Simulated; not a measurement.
# CdS (Hawleyite): band edges against volume, part 2 of 4

Wanted: the band edges of CdS (Hawleyite) over a range of volumes. The cell was relaxed beforehand at this level; its volume lies 3.9 % under that of the starting entry.

DFT LDA, scalar-relativistic, plane waves, PAW.

So far, gap on the ground-state mesh (eV): step 2 (tight relaxation) 0.947; step 3 (another volume, V/V0 1.06) 0.824.

**5. Curvature at the band edges, V/V0 1.06**

The curvature is taken from levels at small steps around each extremum, in 13 directions and at two step lengths.

input.yaml reads:

```yaml
crystal:
  lattice:
    - [0.0, 2.9347047883, 2.9347047883]
    - [2.9347047883, 0.0, 2.9347047883]
    - [2.9347047883, 2.9347047883, 0.0]
  atoms:
    - { symbol: Cd, position: [0.0, 0.0, 0.0] }
    - { symbol: S, position: [0.75, 0.75, 0.75] }
kpoints:
  mp_grid: { grid: [8, 8, 8] }
hamiltonian:
  xc: lda
scf:
  occupations: { method: gaussian, width: 0.01 }
  n_extra_bands: 8
output:
  eigenvalues: true
  eigenstates:
    kpoints:
      - [0.0, 0.0, 0.0]
      - [0.0, 0.003736582, 0.003736582]
      - [0.003736582, 0.0, 0.003736582]
      - [0.003736582, 0.003736582, 0.0]
      - [0.002642163, 0.002642163, 0.005284325]
      - [-0.002642163, 0.002642163, 0.0]
      - [0.002642163, 0.005284325, 0.002642163]
      - [-0.002642163, 0.0, 0.002642163]
      [... 98 more points cut here ...]
checkpoint:
  read: start.run
  write: ck
  compress: false
  write_wavefunctions: false
  write_every: 100000
```

On the command line:

```console
$ dft run input.yaml --threads 4 --pin off --max-ram 8192MiB --backend cpu --events-out ev --progress --plain --runs-dir out
```

Numbers of over 12 decimals in the logs are rounded to 6 here.

Log:

```text
[...]
Crystal: 2 atoms, lattice volume = 50.550 Å³
Basis set: ecut = 420 eV, 965 PW (Γ)
Bands: 21, of which v1, the nominal top of the filled ones, is band 13 counted from 1 (12 counted from 0)
Symmetry: 24 space group operations
[...]
k-points: 29 of 512 (time reversal used)
[...]
SCF iter   2: F=-8988.612101 eV  HF=-8988.612101 eV  |F-HF|=4.78e-10  |Δ(HF+E_count)|=   4.46e-9  Δρ=2.06e-6  dr2=1.35e-9  ethr=5.24e-11  ⟨swp⟩=4.0  Hψ=1643  notcnv=0
SCF 1 converged in 2 iterations: F = -8988.612101 eV  dr2 = 1.35e-9
[...]
SCF converged after 2 iterations
Free energy (F): -8988.612101 eV
[...]
Internal energy: -8988.612101 eV  (E = F + TS)
E sigma→0 (E₀):  -8988.612101 eV
Fermi energy:    6.778004 eV
[...]
--- Band table (eV; the first three rows and the last of 29) ---
  k-point 0: bands = [... 9 lower, -0.8645, 6.3659, 6.3659, 6.3659, 7.1900, 12.7068, 12.7068, 12.7068, ... 4 higher]
  k-point 1: bands = [... 9 lower, -0.8656, 5.2827, 6.2453, 6.2453, 8.0865, 12.4236, 12.9021, 12.9021, ... 4 higher]
  k-point 2: bands = [... 9 lower, -0.8607, 3.8319, 5.9740, 5.9740, 8.8711, 12.3967, 13.2071, 13.2071, ... 4 higher]
  k-point 28: bands = [... 9 lower, -0.2556, 2.4453, 4.1170, 4.1905, 11.5437, 11.6011, 13.3208, 14.1562, ... 4 higher]
```

The job ended after 2.2 s (4 threads of Arm Neoverse V2, shared host; peak memory 0.37 GiB; 8 s of CPU time).

Numbers from this step:

```yaml
gap: 0.824 eV
least_direct_gap_at_the_extrema: 0.824 eV
```

Principal masses from central differences at 0.008 and 0.03 1/Å; none where several bands meet, where no mass tensor could be fitted or where the gap at the point is too small for a parabola. Band extrema:

```
      band  point  k1  k2  k3  valleys in the zone  degeneracy  E - E_VBM (eV)  direct gap there (eV)  m1 (m_e)  m2 (m_e)  m3 (m_e)  DOS mass of one valley (m_e)  conductivity mass (m_e)  non-parabolicity (1/eV)
conduction      Γ   0   0   0                    1           1           0.824                  0.824    0.0947    0.0947    0.0947                        0.0947                   0.0947                      1.2
   valence      Γ   0   0   0                    1           3               0                  0.824         -         -         -                             -                        -                        -
```

Cartesian directions of the cell. Directional masses, by row:

```
      band  point  branch from the edge  offset from the edge (eV)  m along 100 (m_e)  m along 010 (m_e)  m along 001 (m_e)  m along 110 (m_e)  m along 101 (m_e)  m along 011 (m_e)  m along 111 (m_e)
conduction      Γ                     1                          0             0.0946             0.0946             0.0946             0.0947             0.0947             0.0947             0.0947
   valence      Γ                     1                          0              0.767              0.767              0.767               3.32               3.32               3.32               1.58
   valence      Γ                     2                          0              0.767              0.767              0.767              0.766              0.766              0.766               1.58
   valence      Γ                     3                          0             0.0991             0.0991             0.0991             0.0902             0.0902             0.0902             0.0875
```

The band alignment (eV, zero at the valence-band maximum):

```
              energy (eV)
conduction Γ         0.82
   valence Γ         0.00
   valence Γ         0.00
   valence Γ         0.00
```

At V/V0 = 1.06 the gap is 0.82 eV, from Γ to Γ.

**6. Another volume, V/V0 1.03**

The next volume of the series.

The cell differs from the one that the last finished run ended in (a 4.150 → 4.111 Å, b 4.150 → 4.111 Å, c 4.150 → 4.111 Å).

input.yaml reads:

```yaml
crystal:
  lattice:
    - [0.0, 2.9067535205, 2.9067535205]
    - [2.9067535205, 0.0, 2.9067535205]
    - [2.9067535205, 2.9067535205, 0.0]
  atoms:
    - { symbol: Cd, position: [0.0, 0.0, 0.0] }
    - { symbol: S, position: [0.75, 0.75, 0.75] }
kpoints:
  mp_grid: { grid: [8, 8, 8] }
hamiltonian:
  xc: lda
scf:
  occupations: { method: gaussian, width: 0.02 }
output:
  forces: true
  stress: true
  eigenvalues: true
```

Log:

```text
[...]
Crystal: 2 atoms, lattice volume = 49.120 Å³
Basis set: ecut = 420 eV, 941 PW (Γ)
Bands: 17, of which v1, the nominal top of the filled ones, is band 13 counted from 1 (12 counted from 0)
Symmetry: 24 space group operations
[...]
k-points: 29 of 512 (time reversal used)
[...]
--- Band table (eV; the first three rows and the last of 29) ---
  k-point 0: bands = [... 9 lower, -0.5267, 6.7718, 6.7718, 6.7718, 7.6570, 13.1064, 13.1064, 13.1064]
  k-point 1: bands = [... 9 lower, -0.5280, 5.6728, 6.6442, 6.6442, 8.5527, 12.8324, 13.3091, 13.3091]
  k-point 2: bands = [... 9 lower, -0.5228, 4.1714, 6.3578, 6.3578, 9.3356, 12.8342, 13.6232, 13.6232]
  k-point 28: bands = [... 9 lower, 0.1296, 2.7140, 4.3944, 4.4950, 12.0038, 12.0716, 13.7838, 14.5595]
[key lines of the parts left out:]
SCF converged after 6 iterations
Free energy (F): -8988.636147 eV
Fermi energy:    7.214646 eV
P = ⅓ Tr σ = -1.8768 GPa (-18.768 kbar)
```

Run time: 0.65 s. Hardware: 4 threads; peak memory 0.36 GiB; 2 s of CPU time.

The run ends at a pressure of -1.88 GPa.

**7. Band mesh and path, band mesh 14×14×14, V/V0 1.03**

input.yaml, the sections that differ from step 6:

```yaml
kpoints:
  mp_grid: { grid: [8, 8, 8] }
  band_path:
    path:
      - [[0.0, 0.0, 0.0], [-0.5, -0.5, 0.0], [-0.375, -0.375, 0.25]]
      - [[-0.375, 0.0, 0.375], [0.0, 0.0, 0.0], [0.0, 0.0, 0.5], [-0.5, -0.25, 0.25], [-0.5, -0.5, 0.0]]
    npoints: 8
scf:
  occupations: { method: gaussian, width: 0.01 }
  n_extra_bands: 8
output:
  eigenvalues: true
  boltztrap: { nscf_kmesh: [14, 14, 14] }
checkpoint:
  read: start.run
  write: ck
  compress: false
  write_wavefunctions: false
  write_every: 100000
# crystal, hamiltonian: as in step 6
```

Log:

```text
[...]
Crystal: 2 atoms, lattice volume = 49.120 Å³
Basis set: ecut = 420 eV, 941 PW (Γ)
Bands: 21, of which v1, the nominal top of the filled ones, is band 13 counted from 1 (12 counted from 0)
Symmetry: 24 space group operations
[...]
k-points: 29 of 512 (time reversal used)
[...]
--- Band table (eV; the first three rows and the last of 29) ---
  k-point 0: bands = [... 9 lower, -0.5269, 6.7718, 6.7718, 6.7718, 7.6570, 13.1063, 13.1063, 13.1063, ... 4 higher]
  k-point 1: bands = [... 9 lower, -0.5282, 5.6728, 6.6442, 6.6442, 8.5527, 12.8324, 13.3091, 13.3091, ... 4 higher]
  k-point 2: bands = [... 9 lower, -0.5229, 4.1713, 6.3577, 6.3577, 9.3356, 12.8342, 13.6232, 13.6232, ... 4 higher]
  k-point 28: bands = [... 9 lower, 0.1294, 2.7140, 4.3944, 4.4950, 12.0038, 12.0716, 13.7837, 14.5595, ... 4 higher]
[key lines of the parts left out:]
SCF converged after 2 iterations
Free energy (F): -8988.636147 eV
Fermi energy:    7.214434 eV
```

Wall time 2.5 s (4 threads); peak memory 0.37 GiB; 9 s of CPU time.

The electronic bands at the labelled points (eV, zero at the Fermi level of the run; v1 is the highest filled band, c1 the lowest empty one):

```
    point     v3     v2     v1    c1    c2
        Γ  -0.44  -0.44  -0.44  0.44  5.89
  halfway  -2.86  -1.51  -1.51  2.96  4.15
        X  -4.54  -2.40  -2.40  2.85  3.72
  halfway  -4.54  -2.69  -2.30  3.16  4.04
        U  -4.53  -3.09  -2.03  3.57  4.84
jump to K  -4.53  -3.09  -2.03  3.57  4.84
  halfway  -3.31  -1.88  -0.89  2.98  5.45
        Γ  -0.44  -0.44  -0.44  0.44  5.89
  halfway  -3.04  -0.86  -0.86  2.12  5.62
        L  -5.02  -1.23  -1.23  2.33  6.38
  halfway  -4.72  -2.47  -1.71  3.76  5.16
        W  -4.50  -2.82  -2.72  4.79  4.86
  halfway  -4.52  -2.62  -2.56  3.58  4.22
        X  -4.54  -2.40  -2.40  2.85  3.72
```

The electronic bands as a text plot (rows in eV, shown from -5.0 to 3.7 only):

```
    3.5 |            +   ++   ++                             +
    3.2 |       +++    ++                            +        ++
    2.8 |     ++   ++++         +                   +           +
    2.4 |    +                   ++          +++++++
    2.1 |                                   +
    1.7 |  ++                      ++      +
    1.4 |                                ++
    1.0 | +                          +
    0.6 |                               +
    0.3 |+                            ++
   -0.1 |
   -0.5 |**                        ********
   -0.8 | ***                   ******  *  ****
   -1.2 |    *                ** **            ******
   -1.6 |  ** **            **           **         ***
   -1.9 |       **        **    *  **                * *
   -2.3 |    *    ********    **           *          * *      **
   -2.7 |             ***        **                    * ******
   -3.0 |     **         *****              *           **
   -3.4 |       **              *
   -3.7 |                     **             **
   -4.1 |         *
   -4.5 |          ***********                 *       **********
   -4.8 |                                       *******
         Γ           X  U|K            Γ         L        W     X
```

On this path the gap is direct, 0.89 eV, with the valence top at Γ and the conduction bottom at Γ.

**8. Curvature at the band edges, V/V0 1.03**

input.yaml, the sections that differ from step 7:

```yaml
kpoints:
  mp_grid: { grid: [8, 8, 8] }
output:
  eigenvalues: true
  eigenstates:
    kpoints:
      - [0.0, 0.0, 0.0]
      - [0.0, 0.003700994, 0.003700994]
      - [0.003700994, 0.0, 0.003700994]
      - [0.003700994, 0.003700994, 0.0]
      - [0.002616998, 0.002616998, 0.005233995]
      - [-0.002616998, 0.002616998, 0.0]
      - [0.002616998, 0.005233995, 0.002616998]
      - [-0.002616998, 0.0, 0.002616998]
      [... 98 more points cut here ...]
# crystal, hamiltonian, scf, checkpoint: as in step 7
```

Log:

```text
[...]
Crystal: 2 atoms, lattice volume = 49.120 Å³
Basis set: ecut = 420 eV, 941 PW (Γ)
Bands: 21, of which v1, the nominal top of the filled ones, is band 13 counted from 1 (12 counted from 0)
Symmetry: 24 space group operations
[...]
k-points: 29 of 512 (time reversal used)
[...]
--- Band table (eV; the first three rows and the last of 29) ---
  k-point 0: bands = [... 9 lower, -0.5269, 6.7718, 6.7718, 6.7718, 7.6570, 13.1063, 13.1063, 13.1063, ... 4 higher]
  k-point 1: bands = [... 9 lower, -0.5282, 5.6728, 6.6442, 6.6442, 8.5527, 12.8324, 13.3091, 13.3091, ... 4 higher]
  k-point 2: bands = [... 9 lower, -0.5229, 4.1713, 6.3577, 6.3577, 9.3356, 12.8342, 13.6232, 13.6232, ... 4 higher]
  k-point 28: bands = [... 9 lower, 0.1294, 2.7140, 4.3944, 4.4950, 12.0038, 12.0716, 13.7837, 14.5595, ... 4 higher]
[key lines of the parts left out:]
SCF converged after 2 iterations
Free energy (F): -8988.636147 eV
Fermi energy:    7.214434 eV
```

Wall time 2.1 s (4 threads); peak memory 0.37 GiB; 7.5 s of CPU time.

At V/V0 = 1.03 the gap is 0.89 eV, from Γ to Γ, against 0.82 eV (Γ to Γ) at 1.06.

**9. Another volume, V/V0 0.97**

The next volume of the series.

The cell differs from the one that the last finished run ended in (a 4.111 → 4.029 Å, b 4.111 → 4.029 Å, c 4.111 → 4.029 Å).

input.yaml reads:

```yaml
crystal:
  lattice:
    - [0.0, 2.8491788401, 2.8491788401]
    - [2.8491788401, 0.0, 2.8491788401]
    - [2.8491788401, 2.8491788401, 0.0]
  atoms:
    - { symbol: Cd, position: [0.0, 0.0, 0.0] }
    - { symbol: S, position: [0.75, 0.75, 0.75] }
kpoints:
  mp_grid: { grid: [8, 8, 8] }
hamiltonian:
  xc: lda
scf:
  occupations: { method: gaussian, width: 0.02 }
output:
  forces: true
  stress: true
  eigenvalues: true
```

Log:

```text
[...]
Crystal: 2 atoms, lattice volume = 46.258 Å³
Basis set: ecut = 420 eV, 893 PW (Γ)
Bands: 17, of which v1, the nominal top of the filled ones, is band 13 counted from 1 (12 counted from 0)
Symmetry: 24 space group operations
[...]
k-points: 29 of 512 (time reversal used)
[...]
P = ⅓ Tr σ = 2.2268 GPa (22.268 kbar)
--- Band table (eV; the first three rows and the last of 29) ---
  k-point 0: bands = [... 9 lower, 0.1990, 7.6681, 7.6681, 7.6681, 8.6771, 13.9743, 13.9743, 13.9743]
  k-point 1: bands = [... 9 lower, 0.1972, 6.5335, 7.5248, 7.5248, 9.5707, 13.7217, 14.1933, 14.1933]
  k-point 2: bands = [... 9 lower, 0.2032, 4.9231, 7.2042, 7.2042, 10.3458, 13.7873, 14.5269, 14.5269]
  k-point 28: bands = [... 9 lower, 0.9639, 3.3063, 5.0015, 5.1686, 12.8843, 13.2153, 14.7861, 15.4394]
[key lines of the parts left out:]
SCF converged after 6 iterations
Free energy (F): -8988.635066 eV
Fermi energy:    8.172821 eV
```

Wall time 0.56 s (4 threads); peak memory 0.36 GiB.

The run ends at a pressure of 2.23 GPa.

**10. Band mesh and path, band mesh 14×14×14, V/V0 0.97**

input.yaml, the sections that differ from step 9:

```yaml
kpoints:
  mp_grid: { grid: [8, 8, 8] }
  band_path:
    path:
      - [[0.0, 0.0, 0.0], [-0.5, -0.5, 0.0], [-0.375, -0.375, 0.25]]
      - [[-0.375, 0.0, 0.375], [0.0, 0.0, 0.0], [0.0, 0.0, 0.5], [-0.5, -0.25, 0.25], [-0.5, -0.5, 0.0]]
    npoints: 8
scf:
  occupations: { method: gaussian, width: 0.01 }
  n_extra_bands: 8
output:
  eigenvalues: true
  boltztrap: { nscf_kmesh: [14, 14, 14] }
checkpoint:
  read: start.run
  write: ck
  compress: false
  write_wavefunctions: false
  write_every: 100000
# crystal, hamiltonian: as in step 9
```

Log:

```text
[...]
Crystal: 2 atoms, lattice volume = 46.258 Å³
Basis set: ecut = 420 eV, 893 PW (Γ)
Bands: 21, of which v1, the nominal top of the filled ones, is band 13 counted from 1 (12 counted from 0)
Symmetry: 24 space group operations
[...]
k-points: 29 of 512 (time reversal used)
[...]
--- Band table (eV; the first three rows and the last of 29) ---
  k-point 0: bands = [... 9 lower, 0.1988, 7.6680, 7.6680, 7.6680, 8.6771, 13.9742, 13.9742, 13.9742, ... 4 higher]
  k-point 1: bands = [... 9 lower, 0.1970, 6.5335, 7.5247, 7.5247, 9.5706, 13.7217, 14.1933, 14.1933, ... 4 higher]
  k-point 2: bands = [... 9 lower, 0.2030, 4.9230, 7.2042, 7.2042, 10.3457, 13.7873, 14.5269, 14.5269, ... 4 higher]
  k-point 28: bands = [... 9 lower, 0.9637, 3.3062, 5.0015, 5.1685, 12.8843, 13.2152, 14.7861, 15.4394, ... 4 higher]
[key lines of the parts left out:]
SCF converged after 2 iterations
Free energy (F): -8988.635066 eV
Fermi energy:    8.172608 eV
```

It took 2.2 s on 4 threads; peak memory 0.37 GiB.

**11. Curvature at the band edges, V/V0 0.97**

input.yaml, the sections that differ from step 10:

```yaml
kpoints:
  mp_grid: { grid: [8, 8, 8] }
output:
  eigenvalues: true
  eigenstates:
    kpoints:
      - [0.0, 0.0, 0.0]
      - [0.0, 0.003627687, 0.003627687]
      - [0.003627687, 0.0, 0.003627687]
      - [0.003627687, 0.003627687, 0.0]
      - [0.002565162, 0.002565162, 0.005130324]
      - [-0.002565162, 0.002565162, 0.0]
      - [0.002565162, 0.005130324, 0.002565162]
      - [-0.002565162, 0.0, 0.002565162]
      [... 98 more points cut here ...]
# crystal, hamiltonian, scf, checkpoint: as in step 10
```

Log:

```text
[...]
Crystal: 2 atoms, lattice volume = 46.258 Å³
Basis set: ecut = 420 eV, 893 PW (Γ)
Bands: 21, of which v1, the nominal top of the filled ones, is band 13 counted from 1 (12 counted from 0)
Symmetry: 24 space group operations
[...]
k-points: 29 of 512 (time reversal used)
[...]
--- Band table (eV; the first three rows and the last of 29) ---
  k-point 0: bands = [... 9 lower, 0.1988, 7.6680, 7.6680, 7.6680, 8.6771, 13.9742, 13.9742, 13.9742, ... 4 higher]
  k-point 1: bands = [... 9 lower, 0.1970, 6.5335, 7.5247, 7.5247, 9.5706, 13.7217, 14.1933, 14.1933, ... 4 higher]
  k-point 2: bands = [... 9 lower, 0.2030, 4.9230, 7.2042, 7.2042, 10.3457, 13.7873, 14.5269, 14.5269, ... 4 higher]
  k-point 28: bands = [... 9 lower, 0.9637, 3.3062, 5.0015, 5.1685, 12.8843, 13.2152, 14.7861, 15.4394, ... 4 higher]
[key lines of the parts left out:]
SCF converged after 2 iterations
Free energy (F): -8988.635066 eV
Fermi energy:    8.172608 eV
```

Wall time 1.9 s (4 threads); peak memory 0.37 GiB.

Principal masses from central differences at 0.008 and 0.03 1/Å; none where several bands meet, where no mass tensor could be fitted or where the gap at the point is too small for a parabola. Band extrema:

```
      band  point  k1  k2  k3  valleys in the zone  degeneracy  E - E_VBM (eV)  direct gap there (eV)  m1 (m_e)  m2 (m_e)  m3 (m_e)  DOS mass of one valley (m_e)  conductivity mass (m_e)  non-parabolicity (1/eV)
conduction      Γ   0   0   0                    1           1           1.009                  1.009      0.11      0.11      0.11                          0.11                     0.11                     0.99
   valence      Γ   0   0   0                    1           3               0                  1.009         -         -         -                             -                        -                        -
```

At V/V0 = 0.97 the gap is 1.01 eV, from Γ to Γ, against 0.89 eV (Γ to Γ) at 1.03.

**12. Another volume, V/V0 0.94**

The next volume of the series.

The cell differs from the one that the last finished run ended in (a 4.029 → 3.987 Å, b 4.029 → 3.987 Å, c 4.029 → 3.987 Å).

input.yaml reads:

```yaml
crystal:
  lattice:
    - [0.0, 2.8194977354, 2.8194977354]
    - [2.8194977354, 0.0, 2.8194977354]
    - [2.8194977354, 2.8194977354, 0.0]
  atoms:
    - { symbol: Cd, position: [0.0, 0.0, 0.0] }
    - { symbol: S, position: [0.75, 0.75, 0.75] }
kpoints:
  mp_grid: { grid: [8, 8, 8] }
hamiltonian:
  xc: lda
scf:
  occupations: { method: gaussian, width: 0.02 }
output:
  forces: true
  stress: true
  eigenvalues: true
```

Log:

```text
[...]
Crystal: 2 atoms, lattice volume = 44.828 Å³
Basis set: ecut = 420 eV, 893 PW (Γ)
Bands: 17, of which v1, the nominal top of the filled ones, is band 13 counted from 1 (12 counted from 0)
Symmetry: 24 space group operations
[...]
k-points: 29 of 512 (time reversal used)
[...]
P = ⅓ Tr σ = 4.8587 GPa (48.587 kbar)
--- Band table (eV; the first three rows and the last of 29) ---
  k-point 0: bands = [... 9 lower, 0.5896, 8.1640, 8.1640, 8.1640, 9.2353, 14.4468, 14.4468, 14.4468]
  k-point 1: bands = [... 9 lower, 0.5876, 7.0093, 8.0118, 8.0118, 10.1273, 14.2067, 14.6749, 14.6749]
  k-point 2: bands = [... 9 lower, 0.5941, 5.3402, 7.6721, 7.6721, 10.8960, 14.3076, 15.0190, 15.0190]
  k-point 28: bands = [... 9 lower, 1.4170, 3.6336, 5.3345, 5.5420, 13.3668, 13.8358, 15.3297, 15.9207]
[key lines of the parts left out:]
SCF converged after 6 iterations
Free energy (F): -8988.603755 eV
Fermi energy:    8.699832 eV
```

Elapsed: 0.56 s, on 4 threads; peak memory 0.36 GiB; 1.7 s of CPU time.

The run ends at a pressure of 4.86 GPa.

(Part 2 of 4 ends here.)

[Launcher and loader lines and one remark on files are left out of these logs.]

[Logs are printed without paths, hosts, clocks, repeated set-up lines and the standing remarks that a program may print on its own settings, such as how far it seeks lower states.]

[Hosts, paths, dates, database ids (printed as entryN), source tags and the programs' standing remarks are cut or masked in the printed files.]
